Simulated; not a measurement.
# AlH3 (R-3c): Ru_Al, q = +1, part 2 of 2

Wanted: the geometry of Ru_Al at charge +1 in AlH3 (R-3c), and the states that it brings. We take a cell of 64 host atoms with 1 Al taken out and 1 Ru put in.

Plane-wave PAW DFT, PBEsol and r2SCAN; relaxation and single points of a defect supercell at fixed charge in a uniform background.

So far: Starting point; Relaxing the atoms, PBEsol.

## Step 3: Single point on the relaxed structure

Level of this step: plane-wave PAW DFT, PBEsol; single point of a charged defect supercell on the structure relaxed with PBEsol.

The relaxed structure is kept and the sampling changed to a 2×2×2 shifted mesh. This run also reports how far each state near the gap is spread, and the spin density at the nuclei.

The sampling is now a 2×2×2 shifted mesh.

The input, qp1_M4.point/input.yaml:

```yaml
crystal:
  checkpoint: "../qp1_M4.relax.run"
  host: checkpoint
total_charge: 1
basis:
  ecutwfc: 420
  xc_grid: 2
hamiltonian:
  xc: pbesol
kpoints:
  mp_grid: { grid: [2, 2, 2], shift: [0.5, 0.5, 0.5] }
magnetization:
  spin_polarized: true
  initial_magnetization: 4
  spin_locking: { lock_magnetization: hard }
scf:
  occupations: { method: fermi_dirac, width: 0.01 }
  max_iter: 100
output:
  forces: true
  eigenvalues: true
  charged_corrections:
    epsilon: [4.97, 4.97, 5.17]
    static_epsilon: [11.61, 11.61, 14.44]
    defect_position: [0.5, 0.5, 0.5]
  eigenstates: { localisation: true }
  populations: true
  efg: {}
  band_densities: [{ bands: [v1, v1] }, { bands: [c1, c1] }]
  write_density: true
  write_potential: true
  volumetric_format: npy
checkpoint:
  read: "../qp1_M4.relax.run"
  write: "../qp1_M4.point.run"
  compress: false
  write_wavefunctions: false
  write_every: 100000
```

Command:

```
> dft run input.yaml --threads 2 --pin off --max-ram 3768MiB --backend cpu --events-out ev --progress --plain --runs-dir out
```

Numbers of over 12 decimals in the logs are rounded to 6 here.

The program printed:

```text
[...]
crystal.checkpoint: the structure is that of <dir>, a `relax` run, at its step 14: its result, under pbesol at a charge of 1 e; 64 atoms read, 1 with a starting moment; crystal.structure_sha256 for this input is
Ru: output.efg is read without spin–orbit coupling, which moves field gradients at and beside such atoms by some per cent and up to a factor of two; PAW files take it under magnetization.noncollinear and magnetization.spin_orbit
[...]
Crystal: 64 atoms, lattice volume = 513.518 Å³
Basis set: ecut = 420 eV, 10017 PW (Γ), exchange–correlation on 128×128×128 points (8 copies of the dense FFT grid, shifted against one another)
Bands: 120, of which v1, the nominal top of the filled ones, is band 54 counted from 1 (53 counted from 0)
Symmetry: 1 space group operations
[...]
k-points: 4 of 8 (time reversal used)
[...]
Stability of the state it starts from, as read at its close in the collinear treatment: not read negative (Ritz values of 1 − χ₀K, real part plus size of imaginary part, from 1.0 to 1.2, by its mixing steps under no symmetry); [...]
Starting moments: Σ|m| = 4 μB on 1 of 64 sites; this step starts from the density that it was given
[...]
iter 1 solved again at ethr=1.69e-4 eV; its pass at ethr=3.10e-3 eV (dr2=1.83e-1 eV) is discarded
[...]
SCF iter   8: F=-14434.475165 eV  HF=-14434.475165 eV  |F-HF|=4.35e-10  |Δ(HF+E_count)|=   5.80e-8  Δρ=3.42e-7 (↑3.39e-7 ↓3.42e-7)  dr2=4.03e-9  dr2_m=7.22e-11  M=4.000 μB ∫|m|=4.042 μB  ethr=5.10e-11  ⟨swp⟩=6.8  Hψ=3306  notcnv=0
SCF 1 converged in 8 iterations: F = -14434.475165 eV  dr2 = 4.03e-9
[...]
SCF converged after 8 iterations
[...]
Magnetization: 4.0000 μB (56.0000 up, 52.0000 down)
Absolute magnetization: 4.0428 μB (∫|ρ↑−ρ↓|, with the PAW one-centre terms)
[...]
Per-site moments (μB) at R_I (Å): [(0.00282859, 0.713456), (0.00264792, 0.708561), (0.00849194, 0.707714), [... 61 left out ...]
Free energy (F): -14434.475165 eV
[...]
Internal energy: -14434.475165 eV  (E = F + TS)
E sigma→0 (E₀):  -14434.475165 eV
Fermi energy:    3.682805 (↑ 4.722677, ↓ 2.427330) eV
[...]
--- Forces (eV/Å), atoms counted from 1 ---
  atom   1  Al    -0.00843337    -0.05159564    -0.12472701
  atom   2  Al    -0.02599030    -0.02311189     0.04661393
  [... 10 atoms left out ...]
  atom  13  H     -0.03955119    -0.04478665     0.00239068
  atom  14  H      0.01645922    -0.05812796     0.00771471
  [... 8 atoms left out ...]
  atom  23  H     -0.07180191     0.10688544     0.02336765
  [... 3 atoms left out ...]
  atom  27  H     -0.05353604    -0.04995995     0.02093572
  atom  28  H      0.10803134     0.14354767    -0.13346784
  [... 9 atoms left out ...]
  atom  38  H      0.04453128     0.09592952     0.00639502
  [... 4 atoms left out ...]
  atom  43  H     -0.07839621     0.09553789    -0.06971317
  [... 4 atoms left out ...]
  atom  48  H      0.07351942     0.04246457     0.03330103
  [... 7 atoms left out ...]
  atom  56  H      0.06290441    -0.02684204    -0.02493654
  [... 1 atom left out ...]
  atom  58  Ru     0.11556066    -0.21997670     0.17714642
  [... 6 atoms left out ...]
  max |Σ_I F_I| component: 2.98e-5 eV/Å
--- PAW observables at the nuclei: V_zz in 10²¹ V/m², potentials from the cell's mean, atoms counted from 1 ---
  [... 24 lines on atoms farther from the defect left out ...]
  atom  13  H  V_zz =    +0.765176   η = 0.5975   by run symmetry: allowed
            electrostatic potential = -37.740827 V   contact ρ = 2.649369 e/Å³   contact ρ_s (e/Å³): all electrons +0.109799, valence +0.110205
  atom  14  H  V_zz =    +0.612583   η = 0.5785   by run symmetry: allowed
[...]
atom  23  H  V_zz =    +1.485336   η = 0.0128   by run symmetry: allowed
[...]
atom  27  H  V_zz =    +0.741508   η = 0.3463   by run symmetry: allowed
[...]
atom  28  H  V_zz =    +0.828901   η = 0.7476   by run symmetry: allowed
[...]
atom  38  H  V_zz =    +1.360799   η = 0.0256   by run symmetry: allowed
[...]
atom  43  H  V_zz =    +0.774541   η = 0.4247   by run symmetry: allowed
[...]
atom  48  H  V_zz =    +0.937015   η = 0.2670   by run symmetry: allowed
[...]
atom  56  H  V_zz =    +0.908276   η = 0.0948   by run symmetry: allowed
[...]
atom  58  Ru V_zz =    -6.147109   η = 0.9179   by run symmetry: allowed
[...]
F Makov-Payne    = n/a  (the rows are of the electrons' constant alone; dft place-levels tells what screens the charge)
[...]
--- Band table (eV; the first three rows and the last of 8) ---
[...]
[... further k-points left out ...]
--- Löwdin populations: 64 sites ---
  site symbol       q [e]    m [muB]
     0     Al      2.3278     0.0170
     1     Al      2.3369     0.0245
  [... 10 atoms left out ...]
    12      H      1.0792     0.0899
    13      H      1.1499     0.0453
  [... 8 atoms left out ...]
    22      H      1.1642     0.1156
  [... 3 atoms left out ...]
    26      H      1.1341     0.0677
    27      H      1.1068     0.0991
  [... 9 atoms left out ...]
    37      H      1.0066     0.0120
  [... 4 atoms left out ...]
    42      H      1.1174     0.1131
  [... 4 atoms left out ...]
    47      H      1.1622     0.0599
  [... 7 atoms left out ...]
    55      H      1.1261     0.1174
  [... 1 atom left out ...]
    57     Ru     15.3970     1.9608
  [... 6 atoms left out ...]
  spilling = 0.008094 (of n_electrons = 108.000000)
--- Band densities, each state counted as filled ---
  window                                       electrons  max residual (eV)  cut levels
  bands: [v1, v1]                    1.000000 + 1.000000             2.3e-4           0
  bands: [c1, c1]                    1.000000 + 1.000000             2.0e-4           0
```

It took 76 s on 2 threads of Arm Neoverse V2, shared host; peak memory 1.3 GiB.

Under PBEsol at a 2×2×2 shifted mesh the largest force component on this structure is 0.22 eV/Å, so it isn't at rest in these settings.

From eigenstates.tsv, first k-point; energies on the run's zero. The participation number counts the atoms that a state is spread over, of 64; bands count from 0.

```csv
spin,band,energy (eV),occupation,participation,largest share on,share
down,46,1.274,1.00,39.6,H45,0.06
down,47,1.395,1.00,39.3,H62,0.06
down,48,1.507,1.00,38.7,H20,0.06
down,49,1.599,1.00,37.3,H46,0.05
down,50,1.678,1.00,26.4,H60,0.08
down,51,1.744,1.00,28.1,H64,0.07
down,52,2.938,0.00,4.0,Ru58,0.48
down,53,3.534,0.00,6.9,Ru58,0.35
down,54,4.312,0.00,7.2,Ru58,0.34
down,55,4.958,0.00,17.0,Ru58,0.20
down,56,5.176,0.00,44.3,Ru58,0.06
up,50,1.591,1.00,23.0,H60,0.07
up,51,1.671,1.00,25.8,H5,0.08
up,52,2.009,1.00,14.1,Ru58,0.23
up,53,2.662,1.00,9.3,Ru58,0.28
up,54,3.442,1.00,8.0,Ru58,0.31
up,55,4.245,1.00,10.3,Ru58,0.26
up,56,5.026,0.00,32.5,Ru58,0.09
up,57,5.154,0.00,37.3,Ru58,0.09
up,58,5.638,0.00,58.8,Al33,0.03
up,59,5.694,0.00,55.5,Al50,0.04
up,60,5.870,0.00,54.0,Al42,0.04
```

Under PBEsol at the first k-point of a 2×2×2 shifted mesh, the highest filled state is spin up, spread over 10 of 64 atoms, and the lowest empty one, 1.31 eV below it, is spin down, spread over 4 of 64 atoms.

Valence electrons by atom (Löwdin), nearest atoms first, with the excess over far atoms of the same element, which can also hold differences between inequivalent host sites (the log counts sites from 0):

```csv
atom,distance from the centre (Å),electrons,excess
Ru58,0.65,15.397,-
H38,1.06,1.007,-0.182
H56,1.43,1.126,-0.062
H43,1.52,1.117,-0.071
H13,1.78,1.079,-0.109
H23,1.83,1.164,-0.024
H28,2.15,1.107,-0.082
H27,2.71,1.134,-0.054
```

The largest moments in the atoms' spheres: Ru58 1.00, H43 0.08, H56 0.08, H23 0.07, H27 0.06, H28 0.06 μB.

Contact couplings A = (2/3) μ0 ge μB gN μN ρs / (2S h), for each element's most abundant magnetic isotope:

```csv
atom,isotope,distance from the centre (Å),contact spin density (e/Å³),A (MHz)
Al41,27Al,3.17,1.54,66.6
Al17,27Al,3.34,1.07,46.3
Al49,27Al,3.15,1.000,43.2
H43,1H,1.52,0.223,36.9
Al18,27Al,4.34,0.849,36.6
H56,1H,1.43,0.209,34.6
H27,1H,2.71,0.208,34.4
H48,1H,2.96,0.195,32.4
H23,1H,1.83,0.178,29.5
Al10,27Al,4.30,0.682,29.5
```

Spin density in the ac plane at fractional y = 0.500, through the centre, with atoms of H and Al and Ru within 0.45 Å of it.

Values in units of 1e-1 e/Å³, 13 rows by 16 columns, each cell a mean:
```
0.1 0.1 0.0 0.0 0.0 0.0 0.0 0.0 0.0 0.0 0.0 0.0 0.0 0.0 0.0 0.1
0.3 0.4 0.1 0.0 0.1 0.2 0.1 0.0 0.0 0.1 0.0 0.0 0.0 0.0 0.0 0.1
0.2 0.4 0.4 0.0 0.1 0.4 0.6 0.2 0.0 0.0 0.0 0.0 0.0 0.0 0.0 0.0
0.0 0.1 0.1 0.0 0.4 0.6 0.4 0.1 0.0 0.0 0.0 0.0 0.0 0.0 0.0 0.0
0.0 0.0 0.0 0.1 0.9 3.3 3.2 3.1 0.3 0.0 0.0 0.0 0.0 0.0 0.0 0.0
0.0 0.0 0.0 0.0 0.4 2.8 7.6 9.0 3.2 0.1 0.1 0.1 0.1 0.0 0.0 0.0
0.0 0.0 0.0 0.0 0.1 0.4 2.1 2.4 2.5 0.4 0.0 0.1 0.1 0.0 0.0 0.0
0.0 0.0 0.0 0.0 0.0 0.1 0.2 0.3 0.2 0.0 0.0 0.0 0.0 0.0 0.0 0.0
0.0 0.0 0.0 0.0 0.0 0.0 0.0 0.0 0.1 0.0 0.0 0.0 0.0 0.0 0.0 0.0
0.0 0.0 0.0 0.0 0.0 0.0 0.0 0.0 0.0 0.0 0.0 0.0 0.0 0.0 0.0 0.0
0.0 0.0 0.0 0.0 0.0 0.0 0.1 0.0 0.0 0.0 0.0 0.0 0.0 0.0 0.1 0.0
0.0 0.0 0.0 0.0 0.0 0.0 0.1 0.1 0.0 0.0 0.0 0.0 0.0 0.0 0.0 0.0
0.0 0.0 0.0 0.0 0.0 0.0 0.0 0.0 0.0 0.0 0.0 0.0 0.0 0.0 0.0 0.0
```
Columns run along a (9.3 Å), rows up along c (9.3 Å). Atoms in or near the plane, at fractional coordinates: H at (0.13, 0.29), H at (0.17, 0.77), Al at (0.00, 0.00), H at (0.37, 0.20), Al at (0.00, 0.50), H at (0.40, 0.76), H at (0.57, 0.39), H at (0.64, 0.80), Al at (0.50, 0.00), H at (0.88, 0.21), Ru at (0.42, 0.57), H at (0.88, 0.70).

Electrostatic potential energy in the ac plane at fractional y = 0.500, through the centre, with atoms of H and Al and Ru within 0.45 Å of it. With pseudopotentials it is smooth inside the atoms' cores, unlike the true potential.

Ten even steps from '0' (-27 eV) to '9' (8 eV), each cell a mean:
```
65368999998546536899999854
33358999999854335899999985
75578999999987557899999998
98778999988999877899999999
99856999963799974799999999
99951799871289996699998899
99986788765579999999997479
99999887311479999999998678
89999997100027999999998767
68999998300003899999997544
45799999710000589999997435
64589999961000489999998546
65468999997412589999999744
44368999999876689999999975
65578999999997579999999998
87789999999999779999999999
98558999999999999999999999
99647999978999999999997799
99988999965899999999996369
99999999986799999999998668
89999999987678999999998767
57999999975345799999997534
44799999984454479999998535
75479999986467547999998646
```
Columns run along a (9.3 Å; values clipped at the 3rd and 97th percentile), rows up along c (9.3 Å). Atoms in or near the plane, at fractional coordinates: H at (0.13, 0.29), H at (0.17, 0.77), Al at (0.00, 0.00), H at (0.37, 0.20), Al at (0.00, 0.50), H at (0.40, 0.76), H at (0.57, 0.39), H at (0.64, 0.80), Al at (0.50, 0.00), H at (0.88, 0.21), Ru at (0.42, 0.57), H at (0.88, 0.70).

Valence density in the ac plane at fractional y = 0.500, through the centre, with atoms of H and Al and Ru within 0.45 Å of it. It is the smooth field of the valence electrons, not physical close to the nuclei.

Ten steps, logarithmic in the rise over the least value, from '0' (0.02 × 1e0 e/Å³) to '9' (9.22 × 1e0 e/Å³), each cell a mean:
```
00122100111110012211011221
11111100011111121110001111
12221101111112232110000011
12332111222111333210010000
01343211234311234321112100
01244322235431124321123321
00123322344432112221123432
10012223566532111111012442
21001123689863211000012233
21110012589986321100111222
11111011369997432110112111
01221101246887532211112210
00121100123566432110011211
11111100011234432110001111
22221100000123432100000011
23331000100012332100011001
13442101121000121100122210
12343111233100000000123321
11233111234310000000023442
10111110134321000000012443
21000000122321100000011233
21110000112222111100011222
11211000111111122110111111
01221100112100122211112210
```
Columns run along a (9.3 Å), rows up along c (9.3 Å). Atoms in or near the plane, at fractional coordinates: H at (0.13, 0.29), H at (0.17, 0.77), Al at (0.00, 0.00), H at (0.37, 0.20), Al at (0.00, 0.50), H at (0.40, 0.76), H at (0.57, 0.39), H at (0.64, 0.80), Al at (0.50, 0.00), H at (0.88, 0.21), Ru at (0.42, 0.57), H at (0.88, 0.70).

## Step 4: Single point on the relaxed structure, r2SCAN

r2SCAN on the same structure is run to see how far the result rests on the functional, though not on the errors that semilocal functionals share; the sampling changes too, to the zone centre alone, so differences hold both changes. This run also reports how far each state near the gap is spread, and the spin density at the nuclei.

The sampling is now the zone centre alone.

The input, qp1_M4.r2scan/input.yaml:

```yaml
crystal:
  checkpoint: "../qp1_M4.relax.run"
  host: checkpoint
total_charge: 1
basis:
  ecutwfc: 500
  xc_grid: 2
hamiltonian:
  xc: r2scan
kpoints:
  mp_grid: { grid: [1, 1, 1] }
magnetization:
  spin_polarized: true
  initial_magnetization: 4
  spin_locking: { lock_magnetization: hard }
scf:
  occupations: { method: fermi_dirac, width: 0.01 }
  max_iter: 100
output:
  forces: true
  eigenvalues: true
  charged_corrections:
    epsilon: [4.97, 4.97, 5.17]
    static_epsilon: [11.61, 11.61, 14.44]
    defect_position: [0.5, 0.5, 0.5]
  eigenstates: { localisation: true }
  populations: true
  efg: {}
checkpoint:
  write: "../qp1_M4.r2scan.run"
  compress: false
  write_wavefunctions: false
  write_every: 100000
```

The program printed:

```text
[...]
Warning: This run holds its total moment fixed (magnetization.spin_locking.lock_magnetization: hard) and mixes its density by anderson or broyden (scf.mixing.algorithm, typed or taken by auto). [...]
[...]
Crystal: 64 atoms, lattice volume = 513.518 Å³
Basis set: ecut = 500 eV, 12953 PW (Γ), exchange–correlation on 144×144×144 points (8 copies of the dense FFT grid, shifted against one another)
Bands: 120, of which v1, the nominal top of the filled ones, is band 54 counted from 1 (53 counted from 0)
Symmetry: 1 space group operations
[...]
k-points: 1
[...]
Starting moments: Σ|m| = 4 μB on 1 of 64 sites
[...]
atom  58  Ru V_zz =    -8.083181   η = 0.7640   by run symmetry: allowed
[...]
--- Band table (eV) ---
[...]
--- Löwdin populations: 64 sites ---
  site symbol       q [e]    m [muB]
     0     Al      2.1748     0.0078
     1     Al      2.1962     0.0169
[...]
12      H      1.1185     0.1035
    13      H      1.2057     0.0369
[...]
22      H      1.2156     0.1141
[...]
26      H      1.1922     0.0575
    27      H      1.1579     0.0992
[...]
37      H      1.0241    -0.0096
  [... 4 atoms left out ...]
    42      H      1.1616     0.1208
  [... 4 atoms left out ...]
    47      H      1.2226     0.0454
  [... 7 atoms left out ...]
    55      H      1.1763     0.1408
  [... 1 atom left out ...]
    57     Ru     15.2204     2.2522
  [... 6 atoms left out ...]
  spilling = 0.008662 (of n_electrons = 108.000000)
[key lines of the parts left out:]
SCF converged after 15 iterations
Magnetization: 4.0000 μB (56.0000 up, 52.0000 down)
Free energy (F): -14763.060989 eV
Fermi energy:    3.566770 (↑ 4.431886, ↓ 2.359776) eV
```

Run time: 63 s. Hardware: 2 threads; peak memory 1.2 GiB; 2.1 min of CPU time.

Under r2SCAN at the zone centre alone the largest force component on this structure is 0.34 eV/Å, so it isn't at rest in these settings.

Under r2SCAN at the zone centre alone, the highest filled state is spin up, spread over 9 of 64 atoms, and the lowest empty one, 0.66 eV below it, is spin down, spread over 3 of 64 atoms.

The largest moments in the atoms' spheres: Ru58 1.18, H56 0.09, H43 0.09, H23 0.07, H28 0.06, H27 0.06 μB.

Contact couplings A = (2/3) μ0 ge μB gN μN ρs / (2S h), for each element's most abundant magnetic isotope:

```csv
atom,isotope,distance from the centre (Å),contact spin density (e/Å³),A (MHz)
Al41,27Al,3.17,1.35,58.3
Ru58,101Ru,0.65,-6.20,53.0
H56,1H,1.43,0.278,46.0
H43,1H,1.52,0.262,43.4
Al49,27Al,3.15,0.896,38.7
```

## Step 5: Summary of results

| Item | Value |
| --- | --- |
| charge | +1 |
| total moment | 4.00 μB, locked in the input |
| energy over the lowest state of this charge, uncorrected | 4.06 eV |
| energy gained in the first finished relaxation of this state as set up | 1.90 eV, from the randomly displaced start |
| largest displacement from the ideal sites (PBEsol) | 0.70 Å |
| neighbours of Ru58 (PBEsol) | H 1.61, H 1.71, H 1.72, H 1.73, H 1.81, H 1.83 Å |
| move of Ru58 off its site | 0.65 Å |
| highest filled state at the first k-point (PBEsol, 2×2×2 shifted mesh) | spin up, spread over 10 of 64 atoms |
| lowest empty state at the first k-point (PBEsol, 2×2×2 shifted mesh) | 1.31 eV below it, spin down, spread over 4 of 64 atoms |
| highest filled state at the first k-point (r2SCAN, zone centre alone) | spin up, spread over 9 of 64 atoms |
| lowest empty state at the first k-point (r2SCAN, zone centre alone) | 0.66 eV below it, spin down, spread over 3 of 64 atoms |

At charge +1 the cell relaxes by 1.90 eV from its start (a figure that depends in part on that start) in its first finished relaxation; after the last one (PBEsol) atoms stand up to 0.70 Å from the ideal sites; at the first k-point (PBEsol, 2×2×2 shifted mesh) the highest filled state is spread over 10 of 64 atoms and the lowest empty one lies 1.31 eV below it. Another run of this charge, with another spin or start, lies 4.06 eV lower under PBEsol at a 2×2×2 shifted mesh, so this is not the ground state. The energy fell by 1.898 eV from the randomly displaced start; against the sites as typed, H38 ends farthest off, by 0.70 Å. Ru58 ends 0.65 Å from where it was put, so the defect's name tells the start alone. Under PBEsol at a 2×2×2 shifted mesh the largest force component on this structure is 0.22 eV/Å, so it isn't at rest in these settings. Limits (PBEsol results): the images are only 8.7 Å apart; PBEsol makes the gap too small and tends to spread out bound carriers; spin–orbit coupling, which can matter with heavy atoms, is left out; force components of up to 0.22 eV/Å remain in a run at the final settings.

[Logs are printed without paths, hosts, clocks, repeated set-up lines and the standing remarks that a program may print on its own settings, such as how far it seeks lower states.]

[Hosts, paths, dates, database ids (printed as entryN), source tags and the programs' standing remarks are cut or masked in the printed files.]

[A defect's name tells the site on which it was built; relaxed atoms can leave that site.]

[For some hosts the program warned that the k-mesh of the response run may be too coarse for force constants and the static dielectric constant; such warnings are not shown here.]
